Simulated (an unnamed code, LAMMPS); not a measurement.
## Glassy 79TiO2-21SiO2 (mol %) (99 atoms): from LDA to hybrid functionals

Aim: see how levels and forces of glassy 79TiO2-21SiO2 (mol %) (99 atoms) change from semilocal to hybrid functionals, and at what cost.

Method: Kohn-Sham DFT, PBE, PAW (set soft_2), plane waves, in the unnamed code.

## (1) Set-up

The cell holds 99 atoms: 26 Ti, 7 Si and 66 O. Its edges and angles: a = 11.376 Å, b = 11.376 Å, c = 11.376 Å, α = 90.0°, β = 90.0°, γ = 90.0°. 99 atoms (26 Ti, 7 Si, 66 O) placed at random at 3.23 g/cm³, melted at 4000 K for 10 ps at fixed volume with the Morse and Coulomb pair potential with partial charges (Pedone, Malavasi, Menziani, Cormack and Segre, J. Phys. Chem. B 110, 11780 (2006)). Quenched from 4000 K to 300 K at 50 K/ps and fixed volume, held 10 ps at zero pressure.

What the set-up can't give: The quench rate of 50 K/ps far exceeds what a furnace or splat quench reaches, so expect more defects and frozen-in strain than in a real sample. The starting topology of bonds comes from the classical model, and needn't be the one that DFT or experiment would give. Sampling is at Γ alone, for a cell whose shortest periodic width is 11 Å.

## (2) Making the structure

A classical potential makes the cell.

This step: classical MD, Morse and Coulomb pair potential with partial charges (Pedone, Malavasi, Menziani, Cormack and Segre, J. Phys. Chem. B 110, 11780 (2006)) (LAMMPS 22 Jul 2025 - Update 4).

File in.lmp:

```
# melt-quench of Ti26Si7O66
units metal
atom_style charge
boundary p p p
region box block 0 10.8727 0 10.8727 0 10.8727
create_box 3 box
mass 1 47.8670   # Ti
mass 2 28.0850   # Si
mass 3 15.9990   # O
create_atoms 1 random 26 464543 NULL overlap 1.5 maxtry 2000
create_atoms 2 random 7 464550 NULL overlap 1.5 maxtry 2000
create_atoms 3 random 66 464557 NULL overlap 1.5 maxtry 2000
pair_style hybrid/overlay pedone 5.5 coul/long 8.0
pair_coeff * * coul/long
pair_coeff 1 3 pedone 0.024235 2.254703 2.708943 1   # Ti-O
pair_coeff 2 3 pedone 0.340554 2.006700 2.100000 1   # Si-O
pair_coeff 3 3 pedone 0.042395 1.379316 3.618701 22   # O-O
set type 1 charge 2.4
set type 2 charge 2.4
set type 3 charge -1.2
kspace_style pppm 1.0e-4
neigh_modify delay 0 every 1 check yes
thermo_style custom step time temp pe press density
thermo_modify norm yes
timestep 0.002
thermo 100
min_style cg
minimize 1e-4 1e-4 200 2000
reset_timestep 0
velocity all create 4000 464544 mom yes dist gaussian
fix lim all nve/limit 0.05
fix lan all langevin 4000 4000 0.2 464545 zero yes
thermo 500
run 1000 post no
# [... 7 lines left out ...]
fix md all nvt temp 4000 300 0.2
run 37000 post no
unfix md
thermo 1666
fix md all npt temp 300 300 0.2 iso 0 0 2
run 5000 post no
unfix md
write_dump all custom glass.dump id type xs ys zs modify sort id
```

On the command line:

```bash
$ lmp -in in.lmp -log none -nocite
```

Numbers of over 12 decimals in the logs are rounded to 6 here.

Log:

```text
LAMMPS (22 Jul 2025 - Update 4)
Created orthogonal box = (0 0 0) to (10.8727 10.8727 10.8727)
Created 26 atoms
Created 7 atoms
Created 66 atoms
PPPM initialization ...
  G vector (1/distance) = 0.38248421
  grid = 12 12 12
  estimated relative force accuracy = 6.8213824e-05
   Step          Time           Temp          PotEng         Press         Density
         0   0              0             -3.7383564      746738.98      3.226025
        84   0.168          0             -15.838645      12535.958      3.226025
84 steps with 99 atoms
Minimization stats:
  Stopping criterion = energy tolerance
  Energy initial, next-to-last, final =
     -3.73835635973583  -15.8376523991028  -15.8386448065596
  Force two-norm initial, final = 330.69601 1.8356466
  Iterations, force evaluations = 84 111
   Step          Time           Temp          PotEng         Press         Density
[... 7 lines left out ...]
      2499   4.998          4200.3811     -15.209148      93348.382      3.226025
      3332   6.664          4266.3802     -15.307299      77999.485      3.226025
      4165   8.33           3992.7831     -15.25739       40138.285      3.226025
      4998   9.996          3589.7341     -15.310177      124625.97      3.226025
      5831   11.662         4103.8849     -15.271018      118983.16      3.226025
[... 1 line left out ...]
5000 steps with 99 atoms
   Step          Time           Temp          PotEng         Press         Density
[... 12 lines left out ...]
37000 steps with 99 atoms
   Step          Time           Temp          PotEng         Press         Density
[... 1 line left out ...]
     43316   86.632         266.26209     -15.938843      7109.9522      2.9985417
     44982   89.964         317.5628      -15.935542      4791.2372      2.8217448
     46648   93.296         284.3792      -15.941322      7400.5788      2.8383906
     48000   96             288.28192     -15.942693      10047.377      2.816502
5000 steps with 99 atoms
```

## (3) Plane-wave single point

This run is the reference for what follows, at a cutoff of 420 eV.

File input.yaml:

```yaml
crystal:
  lattice:
    - [11.37601, 0.0, 0.0]
    - [0.0, 11.37601, 0.0]
    - [0.0, 0.0, 11.37601]
  atoms:
    - { symbol: Ti, position: [0.39256, 0.53901, 0.46636] }
    - { symbol: Ti, position: [0.708, 0.31242, 0.81023] }
    - { symbol: Ti, position: [0.35017, 0.02637, 0.60685] }
    - { symbol: Ti, position: [0.18694, 0.34111, 0.35958] }
    - { symbol: Ti, position: [0.098, 0.60552, 0.33762] }
    - { symbol: Ti, position: [0.51635, 0.27069, 0.49532] }
    - { symbol: Ti, position: [0.29457, 0.81431, 0.38932] }
    - { symbol: Ti, position: [0.47698, 0.94698, 0.88133] }
    - { symbol: Ti, position: [0.71454, 0.95506, 0.46861] }
    - { symbol: Ti, position: [0.96, 0.84808, 0.3674] }
    - { symbol: Ti, position: [0.02811, 0.48921, 0.99425] }
    - { symbol: Ti, position: [0.99739, 0.14658, 0.30375] }
    - { symbol: Ti, position: [0.10001, 0.35709, 0.64899] }
    - { symbol: Ti, position: [0.50287, 0.6288, 0.09506] }
    - { symbol: Ti, position: [0.22017, 0.2509, 0.03812] }
    - { symbol: Ti, position: [0.80886, 0.58434, 0.31823] }
    - { symbol: Ti, position: [0.44971, 0.3486, 0.20334] }
    - { symbol: Ti, position: [0.83664, 0.32541, 0.48464] }
    - { symbol: Ti, position: [0.22399, 0.60503, 0.78428] }
    - { symbol: Ti, position: [0.82814, 0.6845, 0.0376] }
    - { symbol: Ti, position: [0.6442, 0.11695, 0.22173] }
    - { symbol: Ti, position: [0.82316, 0.98016, 0.00472] }
    - { symbol: Ti, position: [0.01662, 0.70672, 0.60771] }
    - { symbol: Ti, position: [0.82848, 0.29494, 0.10192] }
    - { symbol: Ti, position: [0.53943, 0.6644, 0.80313] }
    - { symbol: Ti, position: [0.2003, 0.70866, 0.06686] }
    - { symbol: Si, position: [0.48427, 0.22356, 0.93948] }
    - { symbol: Si, position: [0.09864, 0.09609, 0.73635] }
    - { symbol: Si, position: [0.63507, 0.68752, 0.52734] }
    - { symbol: Si, position: [0.82242, 0.05985, 0.72285] }
    - { symbol: Si, position: [0.46525, 0.88611, 0.14903] }
    - { symbol: Si, position: [0.84537, 0.5552, 0.7841] }
    - { symbol: Si, position: [0.1174, 0.99097, 0.99405] }
    - { symbol: O, position: [0.62388, 0.8329, 0.5123] }
    - { symbol: O, position: [0.06833, 0.61169, 0.49742] }
    - { symbol: O, position: [0.15686, 0.85526, 0.03336] }
    - { symbol: O, position: [0.50698, 0.24625, 0.08273] }
    - { symbol: O, position: [0.76202, 0.61297, 0.16959] }
    - { symbol: O, position: [0.7895, 0.0004, 0.85001] }
    - { symbol: O, position: [0.71212, 0.26378, 0.2023] }
    - { symbol: O, position: [0.36817, 0.85751, 0.25468] }
    - { symbol: O, position: [0.9455, 0.68164, 0.31717] }
    - { symbol: O, position: [0.1316, 0.0275, 0.85473] }
    - { symbol: O, position: [0.99166, 0.9907, 0.30848] }
    - { symbol: O, position: [0.10365, 0.23725, 0.74751] }
    - { symbol: O, position: [0.41322, 0.91087, 0.02111] }
    - { symbol: O, position: [0.52279, 0.62275, 0.45732] }
    - { symbol: O, position: [0.75584, 0.4542, 0.75808] }
    - { symbol: O, position: [0.80242, 0.87548, 0.36432] }
    - { symbol: O, position: [0.9026, 0.19686, 0.4187] }
    - { symbol: O, position: [0.89395, 0.63202, 0.67568] }
    - { symbol: O, position: [0.9432, 0.20976, 0.17402] }
    - { symbol: O, position: [0.68316, 0.29587, 0.51202] }
    - { symbol: O, position: [0.08869, 0.44794, 0.31099] }
    - { symbol: O, position: [0.97897, 0.0015, 0.01256] }
    - { symbol: O, position: [0.74699, 0.06258, 0.10541] }
    - { symbol: O, position: [0.12214, 0.36382, 0.00345] }
    - { symbol: O, position: [0.96791, 0.82555, 0.52676] }
    - { symbol: O, position: [0.3575, 0.68104, 0.07115] }
    - { symbol: O, position: [0.29747, 0.6642, 0.44471] }
    - { symbol: O, position: [0.95213, 0.48924, 0.84944] }
    - { symbol: O, position: [0.16917, 0.48457, 0.7098] }
    - { symbol: O, position: [0.96456, 0.06959, 0.71054] }
    - { symbol: O, position: [0.13387, 0.80954, 0.36469] }
    - { symbol: O, position: [0.55047, 0.77177, 0.14271] }
    - { symbol: O, position: [0.17036, 0.60493, 0.93931] }
    - { symbol: O, position: [0.16292, 0.6473, 0.20072] }
    - { symbol: O, position: [0.45332, 0.41021, 0.54063] }
    - { symbol: O, position: [0.13199, 0.71018, 0.71437] }
    - { symbol: O, position: [0.13433, 0.19984, 0.33066] }
    - { symbol: O, position: [0.33922, 0.91817, 0.49963] }
    - { symbol: O, position: [0.44379, 0.14774, 0.56642] }
    - { symbol: O, position: [0.80945, 0.83052, 0.03753] }
    - { symbol: O, position: [0.76074, 0.0072, 0.60694] }
    - { symbol: O, position: [0.98133, 0.64592, 0.04038] }
    - { symbol: O, position: [0.74415, 0.63803, 0.45475] }
    - { symbol: O, position: [0.61085, 0.65068, 0.66225] }
    - { symbol: O, position: [0.91228, 0.42817, 0.08512] }
    [... 15 atom lines left out ...]
    - { symbol: O, position: [0.52192, 0.0917, 0.91067] }
    - { symbol: O, position: [0.29851, 0.30628, 0.17164] }
    - { symbol: O, position: [0.76892, 0.18951, 0.73809] }
    - { symbol: O, position: [0.53449, 0.00794, 0.17631] }
    - { symbol: O, position: [0.82646, 0.4359, 0.365] }
    - { symbol: O, position: [0.4995, 0.49213, 0.17131] }
kpoints:
  mp_grid: { grid: [1, 1, 1] }
hamiltonian:
  xc: pbe
scf:
  occupations: { method: fixed }
output:
  forces: true
  stress: true
  populations: true
  dos:
    method: { smearing: { sigma: 0.08 } }
    de: 0.1
    projected: { site_lists: { O: [O], Si: [Si], Ti: [Ti] } }
  eigenvalues: true
  write_density: true
  write_potential: true
  volumetric_format: npy
```

On the command line:

```bash
$ dft run input.yaml --threads 4 --pin off --max-ram 8192MiB --backend cpu --events-out ev --progress --plain --runs-dir out
```

Log:

```text
Engine: dft, x86_64-unknown-linux-gnu
Pseudopotentials: kind: paw
Pseudopotential: Ti, paw, valence charge 12, recommended cutoff 420 eV (normal), Ti.paw
Pseudopotential: Si, paw, valence charge 4, recommended cutoff 420 eV (normal), Si.paw
Pseudopotential: O, paw, valence charge 6, recommended cutoff 420 eV (normal), O.paw
[... 5 lines on functional and potentials left out ...]
Crystal: 99 atoms, lattice volume = 1472.210 Å³
Basis set: ecut = 420 eV, 28671 PW (Γ), exchange–correlation on 160×160×160 points (8 copies of the dense FFT grid, shifted against one another)
Bands: 467, of which v1, the nominal top of the filled ones, is band 368 counted from 1 (367 counted from 0)
Symmetry: 1 space group operations
Space group: P1 (ITA 1), of the structure as read, at distance tolerance 1.1e-4 Å
k-points: 1
[... 7 lines on functional and potentials left out ...]
Initial density: superposition of atomic densities (neutral atoms: chi_scale 0, normalization atom), corrected by the library's trained network
Initial wavefunctions: pseudopotential atomic-orbital guess
Functional: x = pbe(κ = 0.804, μ = 0.219515), c = pbe(β = 0.066725)
SCF iter   1: F=—  HF=-107007.844513 eV  |F-HF|=—  |Δ(HF+E_count)|=         —  Δρ=4.09e-3  dr2=3.60e-1  ethr=1.77e-3  ⟨swp⟩=4.0  Hψ=1526  notcnv=0  defer=96
preconditioner: auto → Resta (q_TF=auto, 2.431 Å⁻¹)  ε∞=5.4  [insulator: Δε(μ)=2.843 eV  Ē_g=10.549 eV  n_scr=364 (ndim 8)  ℏωp=22.2 eV  f_vac=0.203  ε∞_Penn≈5.4]
SCF iter   2: F=—  HF=-107007.812234 eV  |F-HF|=—  |Δ(HF+E_count)|=   3.23e-2  Δρ=2.20e-3  dr2=7.28e-2  ethr=4.89e-5  ⟨swp⟩=3.0  Hψ=626  notcnv=0  defer=96
SCF iter   3: F=—  HF=-107007.809452 eV  |F-HF|=—  |Δ(HF+E_count)|=   2.78e-3  Δρ=1.10e-3  dr2=3.17e-2  ethr=9.89e-6  ⟨swp⟩=3.0  Hψ=574  notcnv=0  defer=97
SCF iter   4: F=—  HF=-107007.807927 eV  |F-HF|=—  |Δ(HF+E_count)|=   1.52e-3  Δρ=5.56e-4  dr2=7.40e-3  ethr=4.31e-6  ⟨swp⟩=3.0  Hψ=574  notcnv=0  defer=97
SCF iter   5: F=—  HF=-107007.807203 eV  |F-HF|=—  |Δ(HF+E_count)|=   7.25e-4  Δρ=2.72e-4  dr2=1.47e-3  ethr=1.01e-6  ⟨swp⟩=2.0  Hψ=710  notcnv=0  defer=97
SCF iter   6: F=—  HF=-107007.807281 eV  |F-HF|=—  |Δ(HF+E_count)|=   7.88e-5  Δρ=1.59e-4  dr2=4.58e-4  ethr=2.00e-7  ⟨swp⟩=2.0  Hψ=711  notcnv=0  defer=97
SCF iter   7: F=—  HF=-107007.807346 eV  |F-HF|=—  |Δ(HF+E_count)|=   6.48e-5  Δρ=6.76e-5  dr2=7.84e-5  ethr=6.22e-8  ⟨swp⟩=2.0  Hψ=601  notcnv=0  defer=95
SCF iter   8: F=—  HF=-107007.807290 eV  |F-HF|=—  |Δ(HF+E_count)|=   5.64e-5  Δρ=3.07e-5  dr2=1.63e-5  ethr=1.07e-8  ⟨swp⟩=2.0  Hψ=805  notcnv=0  defer=94
SCF iter   9: F=—  HF=-107007.807298 eV  |F-HF|=—  |Δ(HF+E_count)|=   7.67e-6  Δρ=1.85e-5  dr2=5.70e-6  ethr=2.21e-9  ⟨swp⟩=2.0  Hψ=611  notcnv=0  defer=94
SCF iter  10: F=—  HF=-107007.807299 eV  |F-HF|=—  |Δ(HF+E_count)|=   1.19e-6  Δρ=8.16e-6  dr2=1.22e-6  ethr=7.75e-10  ⟨swp⟩=2.0  Hψ=611  notcnv=0  defer=94
SCF iter  11: F=—  HF=-107007.807299 eV  |F-HF|=—  |Δ(HF+E_count)|=   3.84e-7  Δρ=3.11e-6  dr2=1.91e-7  ethr=1.66e-10  ⟨swp⟩=2.0  Hψ=588  notcnv=0  defer=94
SCF iter  12: F=-107007.807299 eV  HF=-107007.807299 eV  |F-HF|=9.69e-9  |Δ(HF+E_count)|=   1.20e-7  Δρ=2.14e-6  dr2=8.51e-8  ethr=1.36e-11  ⟨swp⟩=17.0  Hψ=3377  notcnv=0
SCF 1 converged in 12 iterations: F = -107007.807299 eV  dr2 = 8.51e-8
  greatest PAW one-centre occupation: 0.999 electrons in one spin orbital (limit 2), on the Ti atom at site 21 (counted from 0), in its partial waves of l = 0
SCF converged after 12 iterations
Free energy (F): -107007.807299 eV
Harris-Foulkes:  -107007.807299 eV  (|F-HF|=9.69e-9)
Internal energy: -107007.807299 eV  (E = F + TS)
E sigma→0 (E₀):  -107007.807299 eV
Fermi energy:    3.486693 eV
--- Per-component energies (eV) ---
  E_band       = -8537.405169
  E_kinetic    = 19073.014354
  E_local      = -72411.559110  (includes V_loc(G=0)·N_el)
  E_nonlocal   = 3438.118282
  E_hartree    = 28942.481291
  E_xc         = -7820.097094
  E_vxc        = -9747.046425  (∫ρ·V_xc dr)
  E_paw        = -41239.742272  (= ΣΔE_a)
  E_vpaw       = -6775.066378  (= ΣTr[D̂ρ^β])
  E_aug_tail   = 0.166568  (compensation charges beyond the density's cutoff)
  E_ewald      = -36990.189317
  E_smearing   = -0.000000  (= −TS)
  E_closure    = 0.000000  (closes the sum)
  Σ components = -107007.807299   (vs F -107007.807299, Δ=0.00e0)
--- Forces (eV/Å), atoms counted from 1 ---
  atom   1  Ti    -0.10750896    -1.11078727    -0.58352678
  atom   2  Ti     1.62030438    -0.17443283     1.84058320
  atom   3  Ti    -2.24984670     0.97767164     1.83986047
  atom   4  Ti     2.54961148     1.43360711     0.92899676
  atom   5  Ti    -0.60149375     1.13204086     1.87393216
  atom   6  Ti     1.71241413     1.52078621     0.05582009
  atom   7  Ti    -2.16985385     0.05889589    -0.69082382
  atom   8  Ti    -1.28713831    -0.17300822    -0.64054468
  atom   9  Ti    -0.12950265    -1.22356438    -1.48418936
  atom  10  Ti     1.12162047    -0.40184906     0.74332653
  atom  11  Ti    -2.13918470     1.66594484    -1.63974673
  atom  12  Ti    -2.71106837    -1.35490341    -0.37154655
  atom  13  Ti    -1.84914826     0.43246392    -0.29698412
  atom  14  Ti    -0.31154248     0.41703696    -1.36938223
[...]
atom  98  O      0.48811087    -0.16362994    -0.22902232
  atom  99  O      0.38725157    -0.02782759     0.93005793
  max |Σ_I F_I| component: 1.45e-4 eV/Å
--- Stress (GPa, compression-positive) ---
        7.264029      -0.228261       0.148459
       -0.228261       9.684132       0.373703
        0.148459       0.373703       5.789880
  P = ⅓ Tr σ = 7.5793 GPa (75.793 kbar)
--- Band table (eV) ---
  k-point 0: bands = ["-52.9797", "-52.7363", "-52.7214", "-52.6703", [... 451 levels ...], "9.0901", "9.1057", "9.1630", "9.2168", "9.2235", "9.2662", "9.3032", "9.3419", "9.3526", "9.3905", "9.4259", "9.4778"]
--- Löwdin populations: 99 sites ---
  site symbol       q [e]
     0     Ti     10.6304
     1     Ti     10.6051
     2     Ti     10.6286
[...]
98      O      6.6194
  spilling = 0.005086 (of n_electrons = 736.000000)
```

Wall time 15 s (4 threads of Intel Xeon 6975P-C (Granite Rapids), shared host); peak memory 2.2 GiB.

In the SCF lines HF is the Harris–Foulkes energy and dr2 the Hartree energy of the density residual, in eV; the loop may stop once dr2 is under the threshold and the program's other checks hold. Hψ counts applications of the Hamiltonian.

Numbers from this run:

```yaml
free_energy: -107007.8073 eV
free_energy_per_atom: -1080.8869 eV/atom
scf_cycles: 12
pressure: 7.579 GPa
r_m_s_force_component: 1.043 eV/Å
longest_force: 4.198 eV/Å
fermi_energy: 3.487 eV
spacing_of_highest_filled_and_lowest_empty_level: 2.743 eV
spilling_of_the_projection: 0.005086
```

The r.m.s. force component of 1.0 eV/Å and the pressure of 7.6 GPa set the scale for the differences below.

[end of part 1 of 3]

[Logs are printed without paths, hosts, clocks, repeated set-up lines and the standing remarks that a program may print on its own settings, such as how far it seeks lower states.]

[Hosts, paths, dates, database ids (printed as entryN), source tags and the programs' standing remarks are cut or masked in the printed files.]
